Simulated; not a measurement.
# Formation energy and levels of the complex V_Ga-H in GaN (P6_3mc)

Wanted: the transition levels of a complex in GaN (P6_3mc), from a cell of 72 host atoms with 1 Ga taken out and 1 H put in.

Calculated with an electronic-structure code; place-levels on r2SCAN runs: charge-transition levels and formation energies with image-charge correction and potential alignment at the atomic sites; PAW set soft_1.

The experiments to compare with:

“Vacancy defect in bulk and at (10overline10) surface of GaN: A combined first-principles theoretical and experimental analysis” (2017, arxiv:1710.05670) quotes from earlier work for GaN, wurtzite (bulk w-GaN, literature, 300 K): band gap (direct gap at Gamma) 3.4 eV [Rounded room-temperature literature value quoted in passing in the theory part].

### 1. The starting structure

The cell holds 72 atoms: 35 Ga, 36 N and 1 H. Cell: a = 9.550 Å, b = 9.550 Å, c = 10.368 Å, α = 90.0°, β = 90.0°, γ = 120.0°. It derives from GaN (space group P6_3mc). Nearest the centre at fractional (0.444, 0.556, 0.500): H72 at 0.92 Å, N11 at 1.95 Å, N42 at 1.95 Å, N34 at 1.95 Å, N39 at 1.95 Å, Ga44 at 3.18 Å, Ga40 at 3.18 Å, Ga13 at 3.18 Å.

As a file:

```xyz
72
Lattice="9.5498 0.0000 0.0000 -4.7749 8.2704 0.0000 0.0000 0.0000 10.3677" Properties=species:S:1:pos:R:3 pbc="T T T"
Ga    1.5916    0.9189    2.5873
Ga    0.0000    1.8379    5.1792
N     1.5916    0.9189    4.5405
N     0.0000    1.8379    1.9486
Ga    1.5916    0.9189    7.7711
Ga    0.0000    1.8379   10.3630
N     1.5916    0.9189    9.7243
N     0.0000    1.8379    7.1324
Ga    0.0000    3.6757    2.5873
Ga   -1.5916    4.5947    5.1792
N     0.0000    3.6757    4.5405
N    -1.5916    4.5947    1.9486
Ga    0.0000    3.6757    7.7711
Ga   -1.5916    4.5947   10.3630
N     0.0000    3.6757    9.7243
N    -1.5916    4.5947    7.1324
Ga   -1.5916    6.4325    2.5873
Ga   -3.1833    7.3515    5.1792
N    -1.5916    6.4325    4.5405
N    -3.1833    7.3515    1.9486
Ga   -1.5916    6.4325    7.7711
Ga   -3.1833    7.3515   10.3630
N    -1.5916    6.4325    9.7243
N    -3.1833    7.3515    7.1324
Ga    4.7749    0.9189    2.5873
Ga    3.1833    1.8379    5.1792
N     4.7749    0.9189    4.5405
N     3.1833    1.8379    1.9486
Ga    4.7749    0.9189    7.7711
Ga    3.1833    1.8379   10.3630
N     4.7749    0.9189    9.7243
N     3.1833    1.8379    7.1324
Ga    3.1833    3.6757    2.5873
N     3.1833    3.6757    4.5405
N     1.5916    4.5947    1.9486
Ga    3.1833    3.6757    7.7711
Ga    1.5916    4.5947   10.3630
N     3.1833    3.6757    9.7243
N     1.5916    4.5947    7.1324
Ga    1.5916    6.4325    2.5873
Ga    0.0000    7.3515    5.1792
N     1.5916    6.4325    4.5405
N     0.0000    7.3515    1.9486
Ga    1.5916    6.4325    7.7711
Ga    0.0000    7.3515   10.3630
N     1.5916    6.4325    9.7243
N     0.0000    7.3515    7.1324
Ga    7.9582    0.9189    2.5873
Ga    6.3665    1.8379    5.1792
N     7.9582    0.9189    4.5405
N     6.3665    1.8379    1.9486
Ga    7.9582    0.9189    7.7711
Ga    6.3665    1.8379   10.3630
N     7.9582    0.9189    9.7243
N     6.3665    1.8379    7.1324
Ga    6.3665    3.6757    2.5873
Ga    4.7749    4.5947    5.1792
N     6.3665    3.6757    4.5405
N     4.7749    4.5947    1.9486
Ga    6.3665    3.6757    7.7711
Ga    4.7749    4.5947   10.3630
N     6.3665    3.6757    9.7243
N     4.7749    4.5947    7.1324
Ga    4.7749    6.4325    2.5873
Ga    3.1833    7.3515    5.1792
N     4.7749    6.4325    4.5405
N     3.1833    7.3515    1.9486
Ga    4.7749    6.4325    7.7711
Ga    3.1833    7.3515   10.3630
N     4.7749    6.4325    9.7243
N     3.1833    7.3515    7.1324
H     1.5916    5.4613    4.8780
```

Known beforehand: the electronic dielectric constant, (5.83, 5.83, 6.02), and the static one, (10.10, 10.10, 11.19), computed on the host (DFPT, PBEsol, on the r2SCAN cell), and a cell off the functional's own equilibrium shifts the ionic part.

The cell's shortest repeat is 9.5 Å.

### 2. What was run first

Levels follow from differences of total energies between charge states, each relaxed by itself.

Each atom starts 0.05 Å or so off its site in a random direction: a symmetric start keeps its symmetry, and would miss off-centre moves and Jahn–Teller distortions. Forces are taken at one point at (¼, ¼, ¼). The cell holds 2 electrons more than the neutral one, with a uniform background that keeps it neutral on the whole.

The sampling was tested on the host first: at the k-points planned (1x1x1 shifted 0.25 0.25 0.25) its energy lies -0.023 eV an atom from the dense-mesh value, a large miss, so this sampling is coarse for the host.

One of the inputs; charge, spin and start change from state to state.

Input file qm2.relax/input.yaml:

```yaml
crystal:
  lattice:
    - [3.18327254, 0.0, 0.0]
    - [-1.59163627, 2.75679489, 0.0]
    - [0.0, 0.0, 5.18383161]
  atoms:
    - { symbol: Ga, position: [0.66666667, 0.33333333, 0.49910624] }
    - { symbol: Ga, position: [0.33333333, 0.66666667, 0.99910624] }
    - { symbol: "N", position: [0.66666667, 0.33333333, 0.87589376] }
    - { symbol: "N", position: [0.33333333, 0.66666667, 0.37589376] }
  supercell: [3, 3, 2]
  defects:
    - { vacancy: 33 }
    - { interstitial: { symbol: H, position: [0.496837, 0.660341, 0.470503] } }
total_charge: -2
basis:
  ecutwfc: 500
  xc_grid: 2
hamiltonian:
  xc: r2scan
  pseudopotentials: { kind: paw, paw: { folder: soft_1 } }
kpoints:
  mp_grid: { grid: [1, 1, 1], shift: [0.25, 0.25, 0.25] }
scf:
  occupations: { method: fixed }
  max_iter: 80
output:
  forces: true
  charged_corrections:
    epsilon: [5.83, 5.83, 6.02]
    static_epsilon: [10.1, 10.1, 11.19]
    defect_position: [0.444444, 0.555556, 0.499553]
relax:
  f_tol: 0.02
  max_steps: 80
  random_displacement: { amplitude: 0.05, seed: 827 }
checkpoint:
  write: "../qm2.relax.run"
  compress: false
  write_wavefunctions: true
  write_every: 100000
```

Run with:

```sh
dft run input.yaml --threads 4 --pin off --max-ram 15073MiB --backend cpu --events-out ev --progress --plain --runs-dir out
```

The relaxed structure is kept and the sampling changed to a 2×2×2 shifted mesh.

The run of this state that the levels use, under r2SCAN:

Input file qm2.point/input.yaml:

```yaml
crystal:
  checkpoint: "../qm2.relax.run"
  host: checkpoint
total_charge: -2
basis:
  ecutwfc: 500
  xc_grid: 2
hamiltonian:
  xc: r2scan
  pseudopotentials: { kind: paw, paw: { folder: soft_1 } }
kpoints:
  mp_grid: { grid: [2, 2, 2], shift: [0.5, 0.5, 0.5] }
scf:
  occupations: { method: fermi_dirac, width: 0.01 }
  max_iter: 80
output:
  forces: true
  eigenvalues: true
  charged_corrections:
    epsilon: [5.83, 5.83, 6.02]
    static_epsilon: [10.1, 10.1, 11.19]
    defect_position: [0.444444, 0.555556, 0.499553]
  eigenstates: { localisation: true }
  populations: true
checkpoint:
  read: "../qm2.relax.run"
  write: "../qm2.point.run"
  compress: false
  write_wavefunctions: false
  write_every: 100000
```

Relaxations under r2SCAN at one point at (¼, ¼, ¼); times on 4 threads of Arm Neoverse V2, shared host:

| charge | moment (μB) | occupations | outcome | steps | largest displacement against the far atoms (Å) | time |
| --- | --- | --- | --- | --- | --- | --- |
| −2 | 0 | fixed | converged | 7 | 0.12 | 3.4 min |
| −2 | 2 | fixed | converged | 10 | 0.19 | 14 min |
| −1 | 1 | fixed | converged | 10 | 0.20 | 12 min |
| 0 | 0 | fixed | converged | 6 | 0.19 | 3.3 min |
| 0 | 2 | fixed | converged | 6 | 0.21 | 7.4 min |
| +1 | 1 | fixed | converged | 8 | 0.24 | 8.4 min |

Single points under r2SCAN at a 2×2×2 shifted mesh; times on 4 threads of Arm Neoverse V2, shared host:

```csv
charge,moment (μB),occupations,outcome,time
−2,0,fermi-dirac,converged,2.3 min
−2,2,fermi-dirac,converged,6.8 min
−1,1,fermi-dirac,converged,7.2 min
0,0,fermi-dirac,converged,3 min
0,2,fermi-dirac,converged,7.7 min
+1,1,fermi-dirac,converged,6 min
```

Distances (Å) from the ideal centre to the nearest atoms after relaxation with r2SCAN:

```csv
charge,moment (μB),1.,2.,3.,4.,5.,6.
−2,0,H 0.95,N 1.98,N 2.05,N 2.06,N 2.07,Ga 3.11
−2,2,H 0.96,N 1.99,N 2.03,N 2.08,N 2.14,Ga 3.11
−1,1,H 0.96,N 1.99,N 2.04,N 2.08,N 2.14,Ga 3.11
0,0,H 0.97,N 2.00,N 2.09,N 2.11,N 2.14,Ga 3.15
0,2,H 0.98,N 2.00,N 2.05,N 2.11,N 2.16,Ga 3.15
+1,1,H 0.98,N 2.00,N 2.17,N 2.18,N 2.19,Ga 3.19
```

### 3. Placing the levels, r2SCAN

A charged cell interacts with its images and the background, and its potential has another zero than the host's. place-levels removes the first by a point-charge model, screened by the static dielectric constant since the ions have relaxed around the charge, and the second by comparing potentials at atoms far from the defect.

The host is a run of the defect-free crystal in the same cutoffs, grids and k-points, so that basis and sampling errors cancel in part in the differences. The host is run in a cell of 4 atoms on a matching mesh. Its band edges are searched through the zone by a band path, so the gap is smaller than, or equal to, that on the mesh. Chemical potentials are energies per atom of Ga (alpha-Ga (Cmce)) and H (H2 molecule), run with the same functional and cutoff.

Input file levels.point.yaml:

```yaml
host:
  run: host.point.run
states: [qm2.point.run, qm2_M2.point.run, qm1_M1.point.run, q0.point.run, q0_M2.point.run, qp1_M1.point.run]
geometry_from:
  qm2.point.run: qm2.relax.run
  qm2_M2.point.run: qm2_M2.relax.run
  qm1_M1.point.run: qm1_M1.relax.run
  q0.point.run: q0.relax.run
  q0_M2.point.run: q0_M2.relax.run
  qp1_M1.point.run: qp1_M1.relax.run
  host.point.run: host.relax.run
chemical_potentials:
  Ga:
    energy: -3790.270342
    dataset: <sha256 of the dataset>
  H:
    energy: -15.945394
    dataset: "<sha256 of the dataset>"
epsilon: [5.83, 5.83, 6.02]
static_epsilon: [10.1, 10.1, 11.19]
vertical:
  - { from: qm2.point.run, to: qm2.point_neutral.run }
  - { from: qm2_M2.point.run, to: qm2_M2.point_neutral.run }
  - { from: qm1_M1.point.run, to: qm1_M1.point_neutral.run }
  - { from: qp1_M1.point.run, to: qp1_M1.point_neutral.run }
```

Run with:

```sh
dft place-levels levels.point.yaml -- --threads 4 --pin off --max-ram 15073MiB
```

Numbers of over 12 decimals in the logs are rounded to 6 here.

The log of the run:

```text
[... repeated set-up lines and file paths are left out, and long positions are rounded to six places ...]
(+1/0) 0.040 eV above the valence edge, 2.312 eV under the conduction edge
(0/-1) 0.797 eV above the valence edge, 1.555 eV under the conduction edge
(-1/-2) 1.377 eV above the valence edge, 0.975 eV under the conduction edge
formation energy of charge +1: +5.010 eV with the Fermi level at the valence edge
formation energy of charge 0: +5.050 eV with the Fermi level at the valence edge
formation energy of charge -1: +5.847 eV with the Fermi level at the valence edge
formation energy of charge -2: +7.224 eV with the Fermi level at the valence edge
vertical -2 to 0: no energy, since no alignment is typed
  the change from vertical[0].from (qm2.point.run) to vertical[0].to (qm2.point_neutral.run): by its potential at epsilon [5.83, 5.83, 6.02] it stands at 0.439 0.473 0.460, with an rms radius of about 3.0 Å (1.9 1.2 2.1 Å across the planes of the cell's [...]
vertical -2 to 0: no energy, since no alignment is typed
  the change from vertical[1].from (qm2_M2.point.run) to vertical[1].to (qm2_M2.point_neutral.run): by its potential at epsilon [5.83, 5.83, 6.02] it stands at 0.352 0.500 0.518, with an rms radius of about 4.9 Å (2.6 2.2 3.5 Å across the planes of the cell's [...]
vertical -1 to 0: no energy, since no alignment is typed
  the change from vertical[2].from (qm1_M1.point.run) to vertical[2].to (qm1_M1.point_neutral.run): by its potential at epsilon [5.83, 5.83, 6.02] it stands at 0.351 0.499 0.525, with an rms radius of about 3.6 Å (2.0 1.4 2.7 Å across the planes of the cell's [...]
vertical +1 to 0: no energy, since no alignment is typed
  the change from vertical[3].from (qp1_M1.point.run) to vertical[3].to (qp1_M1.point_neutral.run): by its potential at epsilon [5.83, 5.83, 6.02] it stands at 0.432 0.482 0.517, with an rms radius of about 1.2 Å (0.7 0.0 1.0 Å across the planes of the cell's [...]
  edges by r2scan, gap 2.352 eV; the host is sampled to repeats of 19.10 Å
  the defect's cells are sampled to repeats of 19.10 Å, like sampling
  charge +1: -146580.2097 eV with its correction of -0.104 eV, at epsilon [10.1, 10.1, 11.19], aligned at sites: -0.3138 eV, mean over 33 atomic sites at or beyond 4.77 Å from the defect at [0.4444, 0.5556, 0.4996], with +0.000000 for the charge's moments and [...]
  charge 0: +0.000 eV for its dipole among its images, +0.004 omitted
  charge -1: -146560.4334 eV with its correction of +0.502 eV, at epsilon [10.1, 10.1, 11.19], aligned at sites: -0.2920 eV, mean over 33 atomic sites at or beyond 4.77 Å from the defect at [0.4444, 0.5556, 0.4996], with -0.010826 for the charge's moments and [...]
  charge -2: -146549.5866 eV with its correction of +1.390 eV, at epsilon [10.1, 10.1, 11.19], aligned at sites: -0.2751 eV, mean over 33 atomic sites at or beyond 4.77 Å from the defect at [0.4444, 0.5556, 0.4996], with -0.009178 for the charge's moments and [...]
  charge 0: states[3] (q0.point.run) stands 0.560 eV higher, with a moment of 0.00 μB against 2.00
  charge -2: states[1] (qm2_M2.point.run) stands 2.635 eV higher, with a moment of 2.00 μB against 0.00
  of states[5] (qp1_M1.point.run): stability_check_not_made
  of states[4] (q0_M2.point.run): stability_check_not_made
  of states[2] (qm1_M1.point.run): it parts from the run at its places by a charge that spreads by about 2.7 Å along one vector (1.8 Å or more is wide), by its potential at epsilon [5.83, 5.83, 6.02], taken for that of held ions (one typed too small widens [...]
  of states[0] (qm2.point.run): it parts from the run at its places by a charge that spreads by about 1.9 Å along one vector (1.4 Å or more is wide), by its potential at epsilon [5.83, 5.83, 6.02], taken for that of held ions (one typed too small widens it), [...]
  of states[1] (qm2_M2.point.run): it parts from the run at its places by a charge that spreads by about 3.5 Å along one vector (1.8 Å or more is wide), by its potential at epsilon [5.83, 5.83, 6.02], taken for that of held ions (one typed too small widens [...]
  of vertical[0].from (qm2.point.run): it parts from the run at its places by a charge that spreads by about 1.9 Å along one vector (1.4 Å or more is wide), by its potential at epsilon [5.83, 5.83, 6.02], taken for that of held ions (one typed too small [...]
  vertical[0].to (qm2.point_neutral.run): levels filled in part (TS 0.004 eV): its energy is of no whole electron's
  of vertical[1].from (qm2_M2.point.run): its moments are held at its close (magnetization.spin_locking), by a field of 1.498 eV a Bohr magneton, and its energy and levels are of the state that this holds: a run that lets them go can end lower; [...]
  of vertical[2].from (qm1_M1.point.run): stability_check_not_made; [...]
  of vertical[3].from (qp1_M1.point.run): stability_check_not_made
```

Elapsed: 0.57 s, on 4 threads of Arm Neoverse V2, shared host.

(Part 1 of 2 ends here.)

[Logs are printed without paths, hosts, clocks, repeated set-up lines and the standing remarks that a program may print on its own settings, such as how far it seeks lower states.]

[Hosts, paths, dates, database ids (printed as entryN), source tags and the programs' standing remarks are cut or masked in the printed files.]

[Where a table of states has a column of steps, it counts the stored structures, which are thinned; the runs took as many ionic steps or more.]

[A defect's name tells the site on which it was built; relaxed atoms can leave that site.]

[For some hosts the program warned that the k-mesh of the response run may be too coarse for force constants and the static dielectric constant; such warnings are not shown here.]
